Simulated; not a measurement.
**O_i (4-fold void) in LiTaO3 (R3c), charge −2**

Aim: the structure, spin and electronic states of O_i (4-fold void) in LiTaO3 (R3c) with charge −2. The model is a cell of 80 host atoms with 1 O put in.

Main program and level: unnamed code; plane-wave PAW DFT, PBEsol; relaxation and single points of a defect supercell at fixed charge in a uniform background.

## Step 1: The structure

The cell holds 81 atoms: 16 Li, 16 Ta and 49 O. Cell: a = 10.934 Å, b = 10.934 Å, c = 10.934 Å, α = 56.1°, β = 56.1°, γ = 56.1°. It derives from LiTaO3 (space group R3c). Nearest the centre at fractional (0.372, 0.286, 0.319): O81 at 0.00 Å, Li2 at 1.86 Å, O10 at 1.87 Å, O5 at 1.87 Å, O48 at 1.89 Å, Ta4 at 2.14 Å, O9 at 2.39 Å, O27 at 2.45 Å. The cell carries charge −2.

Known beforehand: the electronic dielectric constant, (5.06, 5.06, 5.17), and the static one, (42.66, 42.66, 37.55), from a response run on this crystal (DFPT, PBEsol) at that run's own cell.

The cell's shortest repeat is 10.3 Å.

## Step 2: Relaxing the atoms, PBEsol

Each atom starts 0.05 Å or so off its site in a random direction. Forces are taken at one point at (¼, ¼, ¼). The cell holds 2 electrons more than the neutral one, with a uniform background that keeps it neutral on the whole.

qm2.relax/input.yaml

```yaml
crystal:
  lattice:
    - [5.13920616, 2.96712202, 9.18299694]
    - [-5.13920616, 2.96712202, 9.18299694]
    - [0.0, -5.93424415, 9.18299691]
  atoms:
    - { symbol: Li, position: [0.14120164, 0.14120164, 0.14120164] }
    - { symbol: Li, position: [0.39120164, 0.39120164, 0.39120164] }
    - { symbol: Ta, position: [0.49959563, 0.49959563, 0.49959563] }
    - { symbol: Ta, position: [0.24959563, 0.24959563, 0.24959563] }
    - { symbol: O, position: [0.43227095, 0.30853345, 0.11249782] }
    - { symbol: O, position: [0.18227095, 0.36249782, 0.05853345] }
    - { symbol: O, position: [0.36249782, 0.05853345, 0.18227095] }
    - { symbol: O, position: [0.05853345, 0.18227095, 0.36249782] }
    - { symbol: O, position: [0.11249782, 0.43227095, 0.30853345] }
    - { symbol: O, position: [0.30853345, 0.11249782, 0.43227095] }
    - { symbol: Li, position: [0.14120164, 0.14120164, 0.64120164] }
    - { symbol: Li, position: [0.39120164, 0.39120164, 0.89120164] }
    - { symbol: Ta, position: [0.49959563, 0.49959563, 0.99959563] }
    - { symbol: Ta, position: [0.24959563, 0.24959563, 0.74959563] }
    - { symbol: O, position: [0.43227095, 0.30853345, 0.61249782] }
    - { symbol: O, position: [0.18227095, 0.36249782, 0.55853345] }
    - { symbol: O, position: [0.36249782, 0.05853345, 0.68227095] }
    - { symbol: O, position: [0.05853345, 0.18227095, 0.86249782] }
    - { symbol: O, position: [0.11249782, 0.43227095, 0.80853345] }
    - { symbol: O, position: [0.30853345, 0.11249782, 0.93227095] }
    - { symbol: Li, position: [0.14120164, 0.64120164, 0.14120164] }
    - { symbol: Li, position: [0.39120164, 0.89120164, 0.39120164] }
    - { symbol: Ta, position: [0.49959563, 0.99959563, 0.49959563] }
    - { symbol: Ta, position: [0.24959563, 0.74959563, 0.24959563] }
    - { symbol: O, position: [0.43227095, 0.80853345, 0.11249782] }
    - { symbol: O, position: [0.18227095, 0.86249782, 0.05853345] }
    - { symbol: O, position: [0.36249782, 0.55853345, 0.18227095] }
    - { symbol: O, position: [0.05853345, 0.68227095, 0.36249782] }
    - { symbol: O, position: [0.11249782, 0.93227095, 0.30853345] }
    - { symbol: O, position: [0.30853345, 0.61249782, 0.43227095] }
    - { symbol: Li, position: [0.14120164, 0.64120164, 0.64120164] }
    - { symbol: Li, position: [0.39120164, 0.89120164, 0.89120164] }
    - { symbol: Ta, position: [0.49959563, 0.99959563, 0.99959563] }
    - { symbol: Ta, position: [0.24959563, 0.74959563, 0.74959563] }
    - { symbol: O, position: [0.43227095, 0.80853345, 0.61249782] }
    - { symbol: O, position: [0.18227095, 0.86249782, 0.55853345] }
    - { symbol: O, position: [0.36249782, 0.55853345, 0.68227095] }
    - { symbol: O, position: [0.05853345, 0.68227095, 0.86249782] }
    - { symbol: O, position: [0.11249782, 0.93227095, 0.80853345] }
    - { symbol: O, position: [0.30853345, 0.61249782, 0.93227095] }
    - { symbol: Li, position: [0.64120164, 0.14120164, 0.14120164] }
    - { symbol: Li, position: [0.89120164, 0.39120164, 0.39120164] }
    - { symbol: Ta, position: [0.99959563, 0.49959563, 0.49959563] }
    - { symbol: Ta, position: [0.74959563, 0.24959563, 0.24959563] }
    - { symbol: O, position: [0.93227095, 0.30853345, 0.11249782] }
    - { symbol: O, position: [0.68227095, 0.36249782, 0.05853345] }
    - { symbol: O, position: [0.86249782, 0.05853345, 0.18227095] }
    - { symbol: O, position: [0.55853345, 0.18227095, 0.36249782] }
    - { symbol: O, position: [0.61249782, 0.43227095, 0.30853345] }
    - { symbol: O, position: [0.80853345, 0.11249782, 0.43227095] }
    - { symbol: Li, position: [0.64120164, 0.14120164, 0.64120164] }
    - { symbol: Li, position: [0.89120164, 0.39120164, 0.89120164] }
    - { symbol: Ta, position: [0.99959563, 0.49959563, 0.99959563] }
    - { symbol: Ta, position: [0.74959563, 0.24959563, 0.74959563] }
    - { symbol: O, position: [0.93227095, 0.30853345, 0.61249782] }
    - { symbol: O, position: [0.68227095, 0.36249782, 0.55853345] }
    - { symbol: O, position: [0.86249782, 0.05853345, 0.68227095] }
    - { symbol: O, position: [0.55853345, 0.18227095, 0.86249782] }
    - { symbol: O, position: [0.61249782, 0.43227095, 0.80853345] }
    - { symbol: O, position: [0.80853345, 0.11249782, 0.93227095] }
    - { symbol: Li, position: [0.64120164, 0.64120164, 0.14120164] }
    - { symbol: Li, position: [0.89120164, 0.89120164, 0.39120164] }
    - { symbol: Ta, position: [0.99959563, 0.99959563, 0.49959563] }
    - { symbol: Ta, position: [0.74959563, 0.74959563, 0.24959563] }
    - { symbol: O, position: [0.93227095, 0.80853345, 0.11249782] }
    - { symbol: O, position: [0.68227095, 0.86249782, 0.05853345] }
    - { symbol: O, position: [0.86249782, 0.55853345, 0.18227095] }
    - { symbol: O, position: [0.55853345, 0.68227095, 0.36249782] }
    - { symbol: O, position: [0.61249782, 0.93227095, 0.30853345] }
    - { symbol: O, position: [0.80853345, 0.61249782, 0.43227095] }
    - { symbol: Li, position: [0.64120164, 0.64120164, 0.64120164] }
    - { symbol: Li, position: [0.89120164, 0.89120164, 0.89120164] }
    - { symbol: Ta, position: [0.99959563, 0.99959563, 0.99959563] }
    - { symbol: Ta, position: [0.74959563, 0.74959563, 0.74959563] }
    - { symbol: O, position: [0.93227095, 0.80853345, 0.61249782] }
    - { symbol: O, position: [0.68227095, 0.86249782, 0.55853345] }
    - { symbol: O, position: [0.86249782, 0.55853345, 0.68227095] }
    - { symbol: O, position: [0.55853345, 0.68227095, 0.86249782] }
    - { symbol: O, position: [0.61249782, 0.93227095, 0.80853345] }
    - { symbol: O, position: [0.80853345, 0.61249782, 0.93227095] }
    - { symbol: O, position: [0.37181, 0.285581, 0.319469] }
  host:
    repeats: [2, 2, 2]
    atoms:
      - { symbol: Li, position: [0.28240328, 0.28240328, 0.28240328] }
      - { symbol: Li, position: [0.78240328, 0.78240328, 0.78240328] }
      # ... 8 more atoms of the perfect host
total_charge: -2
basis:
  ecutwfc: 420
  xc_grid: 2
hamiltonian:
  xc: pbesol
kpoints:
  mp_grid: { grid: [1, 1, 1], shift: [0.25, 0.25, 0.25] }
scf:
  occupations: { method: fixed }
  max_iter: 60
output:
  forces: true
  charged_corrections:
    epsilon: [5.06, 5.06, 5.17]
    static_epsilon: [42.66, 42.66, 37.55]
    defect_position: [0.37181, 0.285581, 0.319469]
relax:
  f_tol: 0.02
  max_steps: 80
  random_displacement: { amplitude: 0.05, seed: 9946 }
checkpoint:
  write: "../qm2.relax.run"
  compress: false
  write_wavefunctions: true
  write_every: 100000
```

Started as:

```
> dft run input.yaml --threads 4 --pin off --max-ram 14131MiB --backend cpu --events-out ev --progress --plain --runs-dir out
```

Numbers of over 12 decimals in the logs are rounded to 6 here.

What it wrote:

```text
[... repeated set-up lines and file paths are left out, and long positions are rounded to six places ...]
Engine: dft, aarch64-unknown-linux-gnu
Pseudopotentials: kind: paw
Pseudopotential: Li, paw, valence charge 3, recommended cutoff 420 eV (normal), Li.paw
Pseudopotential: Ta, paw, valence charge 13, recommended cutoff 420 eV (normal), Ta.paw
Pseudopotential: O, paw, valence charge 6, recommended cutoff 420 eV (normal), O.paw
Functional definition: PBEsol
  exchange = pbesol_x
  correlation = pbesol_c
Crystal: 81 atoms, lattice volume = 840.170 Å³
Basis set: ecut = 420 eV, 16399 PW (Γ), exchange–correlation on 150×150×150 points (8 copies of the dense FFT grid, shifted against one another)
Bands: 357, of which v1, the nominal top of the filled ones, is band 276 counted from 1 (275 counted from 0)
Symmetry: 1 space group operations
k-points: 1
Non-local potential: Li, projectors of the file, l = 0: 3, l = 1: 2, l = 2: 1
Non-local potential: Ta, projectors of the file, l = 0: 3, l = 1: 2, l = 2: 2, l = 3: 1
Non-local potential: O, projectors of the file, l = 0: 2, l = 1: 2, l = 2: 1
PAW form: soft (Blöchl's): semilocal exchange-correlation on the pseudo side does not see the compensation charge
PAW frozen core: Ta, regenerated for the run's functional, and the local potential with it (the file was generated under x = pbe(κ = 0.804, μ = 0.219515), c = pbe(β = 0.066725))
PAW frozen core: O, regenerated for the run's functional, and the local potential with it (the file was generated under x = pbe(κ = 0.804, μ = 0.219515), c = pbe(β = 0.066725))
PAW one-centre angular grid: Li, 110 points (default); XC on 64 Gauss nodes
PAW one-centre angular grid: Ta, 590 points (default); XC on 64 Gauss nodes
PAW one-centre angular grid: O, 110 points (default); XC on 64 Gauss nodes
Initial density: superposition of atomic densities (neutral atoms scaled as one to the charged cell's electrons: chi_scale 0, normalization atom), corrected by the library's trained network
Initial wavefunctions: pseudopotential atomic-orbital guess
Functional: x = pbesol(κ = 0.804, μ = 0.123457), c = pbesol(β = 0.046)
SCF iter   1: F=—  HF=-187701.436647 eV  |F-HF|=—  |Δ(HF+E_count)|=         —  Δρ=3.57e-2  dr2=1.46e1  ethr=1.77e-3  ⟨swp⟩=5.0  Hψ=1095  notcnv=0  defer=78
preconditioner: auto → Resta (q_TF=auto, 2.544 Å⁻¹)  ε∞=5.1  [insulator: Δε(μ)=1.153 eV  Ē_g=12.481 eV  n_scr=234 (ndim 8)  ℏωp=25.4 eV  f_vac=0.018  ε∞_Penn≈5.1]
SCF iter   2: F=—  HF=-187702.904186 eV  |F-HF|=—  |Δ(HF+E_count)|=    1.47e0  Δρ=7.17e-2  dr2=7.80e1  ethr=1.77e-3  ⟨swp⟩=2.0  Hψ=520  notcnv=0  defer=78  recentre
SCF iter   3: F=—  HF=-187700.203251 eV  |F-HF|=—  |Δ(HF+E_count)|=    2.70e0  Δρ=2.51e-2  dr2=9.56e0  ethr=1.77e-3  ⟨swp⟩=2.0  Hψ=570  notcnv=0  defer=75
SCF iter   4: F=—  HF=-187699.194983 eV  |F-HF|=—  |Δ(HF+E_count)|=    1.01e0  Δρ=9.89e-3  dr2=2.31e0  ethr=1.73e-3  ⟨swp⟩=2.0  Hψ=370  notcnv=0  defer=77
SCF iter   5: F=—  HF=-187699.162488 eV  |F-HF|=—  |Δ(HF+E_count)|=   3.25e-2  Δρ=2.14e-2  dr2=4.98e0  ethr=4.18e-4  ⟨swp⟩=2.0  Hψ=372  notcnv=0  defer=79
SCF iter   6: F=—  HF=-187699.170283 eV  |F-HF|=—  |Δ(HF+E_count)|=   7.80e-3  Δρ=1.17e-2  dr2=2.22e0  ethr=4.18e-4  ⟨swp⟩=3.0  Hψ=434  notcnv=0  defer=79
SCF iter   7: F=—  HF=-187699.130376 eV  |F-HF|=—  |Δ(HF+E_count)|=   3.99e-2  Δρ=1.11e-2  dr2=1.94e0  ethr=4.02e-4  ⟨swp⟩=1.0  Hψ=368  notcnv=0  defer=79
SCF iter   8: F=—  HF=-187699.081460 eV  |F-HF|=—  |Δ(HF+E_count)|=   4.89e-2  Δρ=9.09e-3  dr2=1.27e0  ethr=3.51e-4  ⟨swp⟩=1.0  Hψ=282  notcnv=0  defer=75
SCF iter   9: F=—  HF=-187699.026761 eV  |F-HF|=—  |Δ(HF+E_count)|=   5.47e-2  Δρ=3.37e-3  dr2=1.90e-1  ethr=2.30e-4  ⟨swp⟩=2.0  Hψ=285  notcnv=0  defer=75
SCF iter  10: F=—  HF=-187699.021912 eV  |F-HF|=—  |Δ(HF+E_count)|=   4.85e-3  Δρ=1.91e-3  dr2=5.01e-2  ethr=3.45e-5  ⟨swp⟩=2.0  Hψ=287  notcnv=0  defer=79
SCF iter  11: F=—  HF=-187699.020558 eV  |F-HF|=—  |Δ(HF+E_count)|=   1.35e-3  Δρ=5.52e-4  dr2=4.48e-3  ethr=9.07e-6  ⟨swp⟩=2.0  Hψ=370  notcnv=0  defer=79
SCF iter  12: F=—  HF=-187699.020602 eV  |F-HF|=—  |Δ(HF+E_count)|=   4.37e-5  Δρ=5.90e-4  dr2=5.55e-3  ethr=8.12e-7  ⟨swp⟩=3.0  Hψ=416  notcnv=0  defer=78
SCF iter  13: F=—  HF=-187699.020386 eV  |F-HF|=—  |Δ(HF+E_count)|=   2.15e-4  Δρ=3.66e-4  dr2=1.90e-3  ethr=8.12e-7  ⟨swp⟩=2.0  Hψ=284  notcnv=0  defer=76
SCF iter  14: F=—  HF=-187699.020350 eV  |F-HF|=—  |Δ(HF+E_count)|=   3.66e-5  Δρ=1.45e-4  dr2=3.06e-4  ethr=3.44e-7  ⟨swp⟩=2.0  Hψ=283  notcnv=0  defer=76
SCF iter  15: F=-187699.020341 eV  HF=-187699.020343 eV  |F-HF|=1.62e-6  |Δ(HF+E_count)|=   7.20e-6  Δρ=1.43e-5  dr2=2.33e-6  ethr=1.81e-9  ⟨swp⟩=3.0  Hψ=1049  notcnv=0
SCF 1 converged in 15 iterations: F = -187699.020341 eV  dr2 = 2.33e-6
  greatest PAW one-centre occupation: 1.000 electrons in one spin orbital (limit 2), on the Li atom at site 1 (counted from 0), in its partial waves of l = 0
relax step   1: F+E_penalty+E_count = -187699.02034103 eV  Δ(F+E_penalty+E_count) = +0.000e0 eV  max|allowed force component| = 7.547e0 eV/Å  Δτ_max = 0.0000 Å  (15 SCF iters, dr2 threshold 1.00e-5 eV, accepted)
[...]
relax step  11: F+E_penalty+E_count = -187708.09905119 eV  Δ(F+E_penalty+E_count) = +9.959e-3 eV  max|allowed force component| = 1.934e-1 eV/Å  Δτ_max = 0.2000 Å  (9 SCF iters, dr2 threshold 6.06e-7 eV, rejected (line search))
relax step  12: F+E_penalty+E_count = -187708.12051815 eV  Δ(F+E_penalty+E_count) = -1.151e-2 eV  max|allowed force component| = 5.163e-2 eV/Å  Δτ_max = 0.0973 Å  (9 SCF iters, accepted)
relax step  13: F+E_penalty+E_count = -187708.12531148 eV  Δ(F+E_penalty+E_count) = -4.793e-3 eV  max|allowed force component| = 1.048e-1 eV/Å  Δτ_max = 0.0975 Å  (9 SCF iters, accepted)
relax step  14: F+E_penalty+E_count = -187708.13223106 eV  Δ(F+E_penalty+E_count) = -6.920e-3 eV  max|allowed force component| = 8.527e-2 eV/Å  Δτ_max = 0.0691 Å  (6 SCF iters, dr2 threshold 6.35e-6 eV, accepted)
relax step  15: F+E_penalty+E_count = -187708.15319632 eV  Δ(F+E_penalty+E_count) = -2.097e-2 eV  max|allowed force component| = 9.882e-2 eV/Å  Δτ_max = 0.1964 Å  (7 SCF iters, dr2 threshold 4.82e-6 eV, accepted)
relax step  16: F+E_penalty+E_count = -187708.15338891 eV  Δ(F+E_penalty+E_count) = -1.926e-4 eV  max|allowed force component| = 1.958e-1 eV/Å  Δτ_max = 0.1962 Å  (7 SCF iters, dr2 threshold 6.47e-6 eV, accepted)
relax step  17: F+E_penalty+E_count = -187708.16537242 eV  Δ(F+E_penalty+E_count) = -1.198e-2 eV  max|allowed force component| = 9.748e-2 eV/Å  Δτ_max = 0.0520 Å  (5 SCF iters, dr2 threshold 3.83e-5 eV, accepted)
relax step  18: F+E_penalty+E_count = -187708.16028234 eV  Δ(F+E_penalty+E_count) = +5.090e-3 eV  max|allowed force component| = 2.674e-1 eV/Å  Δτ_max = 0.0239 Å  (6 SCF iters, dr2 threshold 2.35e-6 eV, rejected (line search))
relax step  19: F+E_penalty+E_count = -187708.16668801 eV  Δ(F+E_penalty+E_count) = -1.316e-3 eV  max|allowed force component| = 8.080e-2 eV/Å  Δτ_max = 0.0117 Å  (7 SCF iters, accepted)
relax step  20: F+E_penalty+E_count = -187708.16857315 eV  Δ(F+E_penalty+E_count) = -1.885e-3 eV  max|allowed force component| = 2.937e-2 eV/Å  Δτ_max = 0.0400 Å  (7 SCF iters, dr2 threshold 1.62e-6 eV, accepted)
[...]
relax step  21: F+E_penalty+E_count = -187708.16936510 eV  Δ(F+E_penalty+E_count) = -7.919e-4 eV  max|allowed force component| = 1.948e-2 eV/Å  Δτ_max = 0.0149 Å  (7 SCF iters, accepted)
NSCF: frozen V_eff on 1 k-points
the band table was solved once a step of the walk had ended and its energy, with any forces and stress, was formed, with the checks that follow a solve (1540 applications of the Hamiltonian). They found nothing against the state; [...]
SCF converged after 7 iterations
Free energy (F): -187708.169365 eV
Harris-Foulkes:  -187708.169365 eV  (|F-HF|=1.41e-8)
Internal energy: -187708.169365 eV  (E = F + TS)
E sigma→0 (E₀):  -187708.169365 eV
Fermi energy:    8.752262 eV
--- Per-component energies (eV) ---
  E_band       = -4618.028652
  E_kinetic    = 14793.237965
  E_local      = -31922.408564  (includes V_loc(G=0)·N_el)
  E_nonlocal   = 2117.221837
  E_hartree    = 11136.698652
  E_xc         = -7228.861478
  E_vxc        = -8084.655714  (∫ρ·V_xc dr)
  E_paw        = -140153.336944  (= ΣΔE_a)
  E_vpaw       = -3794.945278  (= ΣTr[D̂ρ^β])
  E_aug_tail   = 0.123217  (compensation charges beyond the density's cutoff)
  E_ewald      = -36455.991501
  E_core_change = 5.147451  (= ΣΔE_core)
  E_smearing   = -0.000000  (= −TS)
  E_closure    = -0.000000  (closes the sum)
  E_deformation_potential = -36.562097  (in the stress; not in F)
  Σ components = -187708.169365   (vs F -187708.169365, Δ=0.00e0)
--- Forces (eV/Å), atoms counted from 1 ---
  atom   1  Li     0.00004748    -0.00170520     0.00235854
  atom   2  Li    -0.00145440    -0.00174061    -0.00446731
  [... 1 atom left out ...]
  atom   4  Ta     0.01440330    -0.01484429    -0.00794019
  atom   5  O      0.00421315    -0.00396970     0.00439971
  [... 3 atoms left out ...]
  atom   9  O     -0.01608659    -0.00270159     0.00422679
  atom  10  O      0.00643238    -0.00944172    -0.00869024
  [... 5 atoms left out ...]
  atom  16  O      0.00144664     0.00250904     0.00211931
  [... 10 atoms left out ...]
  atom  27  O     -0.00409106    -0.00031370     0.00539836
  [... 13 atoms left out ...]
  atom  41  Li    -0.01000634     0.00825663     0.01175312
  [... 6 atoms left out ...]
  atom  48  O     -0.00485463     0.00514010    -0.00004510
  [... 32 atoms left out ...]
  atom  81  O     -0.00681571     0.01822581     0.01806598
  max |Σ_I F_I| component: 3.53e-5 eV/Å
--- Charged-cell corrections in eV (Makov–Payne, q = -2.000 e, ε = [42.660, 42.660, 37.550]) ---
  F (periodic)     = -187708.169365  (uncorrected; the corrections below are reported, never added to it)
  E_corr1          = +0.214773  (monopole, q²α_M/2ε̄L, of the cell on which ε is isotropic)
  F Makov-Payne    = -187707.954592  (F + E_corr1; no measured alignment; for a localised charge, not one spread in a band: unchecked)
  no potential alignment in this run, which stands beside a crystal: run the host's input off dft write-host-input, and read the two finished runs by dft place-levels (neither reads a slab, a wire or a sheet, whose cell leaves a vacuum)
--- Band table (eV) ---
  k-point 0: bands = ["-59.1785", "-59.1521", "-59.1500", "-59.1458", [... 349 left out ...] "18.1249", "18.1750", "18.2164", "18.2508"]
--- Relaxed structure (21 steps of the walk, 18 accepted, 0 SCFs on fresh bases) ---
  F+E_penalty+E_count = -187708.16936510 eV   max|allowed force component| = 1.948e-2 eV/Å
  atoms:
    - { symbol: Li, position: [0.142310, 0.152155, 0.147481] }
    - { symbol: Li, position: [0.392300, 0.381401, 0.382179] }
    [... 1 atom left out ...]
    - { symbol: Ta, position: [0.268380, 0.240896, 0.261650] }
    - { symbol: O, position: [0.432750, 0.322588, 0.066844] }
    [... 3 atoms left out ...]
    - { symbol: O, position: [0.114963, 0.430349, 0.308815] }
    - { symbol: O, position: [0.281109, 0.067032, 0.467444] }
    [... 5 atoms left out ...]
    - { symbol: O, position: [0.180678, 0.368246, 0.559161] }
    [... 10 atoms left out ...]
    - { symbol: O, position: [0.359420, 0.562140, 0.178783] }
    [... 13 atoms left out ...]
    - { symbol: Li, position: [0.626979, 0.154290, 0.132085] }
    [... 6 atoms left out ...]
    - { symbol: O, position: [0.594658, 0.152861, 0.418589] }
    [... 32 atoms left out ...]
    - { symbol: O, position: [0.415735, 0.230412, 0.322964] }
```

Run time: 5.5 min. Hardware: 4 threads of Arm Neoverse V1, shared host; peak memory 2.1 GiB.

Relaxation path:

| step | energy less that of the first step (eV) | largest force component (eV/Å) |
| --- | --- | --- |
| 1 | 0.0000 | 7.5473 |
| 2 | -4.8224 | 4.5245 |
| 3 | -7.5220 | 1.7165 |
| 4 | -8.5359 | 1.6560 |
| 5 | -8.8308 | 0.6283 |
| 6 | -9.0031 | 0.2842 |
| 7 | -8.8938 | 0.4497 |
| 8 | -9.0714 | 0.1145 |
| 9 | -9.0795 | 0.1872 |
| 10 | -9.0887 | 0.0679 |
| 11 | -9.0787 | 0.1934 |
| 12 | -9.1002 | 0.0516 |
| 13 | -9.1050 | 0.1048 |
| 14 | -9.1119 | 0.0853 |
| 15 | -9.1329 | 0.0988 |
| 16 | -9.1330 | 0.1958 |
| 17 | -9.1450 | 0.0975 |
| 18 | -9.1399 | 0.2674 |
| 19 | -9.1463 | 0.0808 |
| 20 | -9.1482 | 0.0294 |
| 21 | -9.1490 | 0.0195 |

Relaxation steps 7, 11, 18 were tried and not accepted.

The atoms that moved most (Å, from the sites as typed, ahead of the random displacement, the mean shift of all atoms taken out):

| atom | dx | dy | dz | length |
| --- | --- | --- | --- | --- |
| O48 | 0.338 | -0.317 | 0.577 | 0.740 |
| Li51 | 0.013 | 0.127 | -0.725 | 0.737 |
| O10 | 0.094 | -0.429 | -0.346 | 0.559 |
| O81 | 0.510 | -0.058 | -0.071 | 0.518 |
| O5 | -0.069 | 0.310 | -0.285 | 0.427 |
| O50 | 0.053 | 0.160 | 0.222 | 0.279 |
| Ta4 | 0.142 | -0.045 | 0.204 | 0.252 |
| Ta23 | -0.200 | 0.078 | -0.080 | 0.229 |

The largest force component ends at 0.0195 eV/Å, within the tolerance of 0.02 eV/Å. The energy fell by 9.15 eV, counted from the randomly displaced start.

Neighbours of O81 at the end:

| atom | distance (Å) |
| --- | --- |
| Li2 | 1.935 |
| Ta4 | 1.993 |
| Ta23 | 2.003 |
| Li41 | 2.190 |
| O10 | 2.246 |
| O48 | 2.254 |
| O5 | 2.317 |
| O69 | 2.735 |
| O9 | 2.790 |

[end of part 1 of 2]

[Logs are printed without paths, hosts, clocks, repeated set-up lines and the standing remarks that a program may print on its own settings, such as how far it seeks lower states.]

[Hosts, paths, dates, database ids (printed as entryN), source tags and the programs' standing remarks are cut or masked in the printed files.]

[A defect's name tells the site on which it was built; relaxed atoms can leave that site.]

[For some hosts the program warned that the k-mesh of the response run may be too coarse for force constants and the static dielectric constant; such warnings are not shown here.]
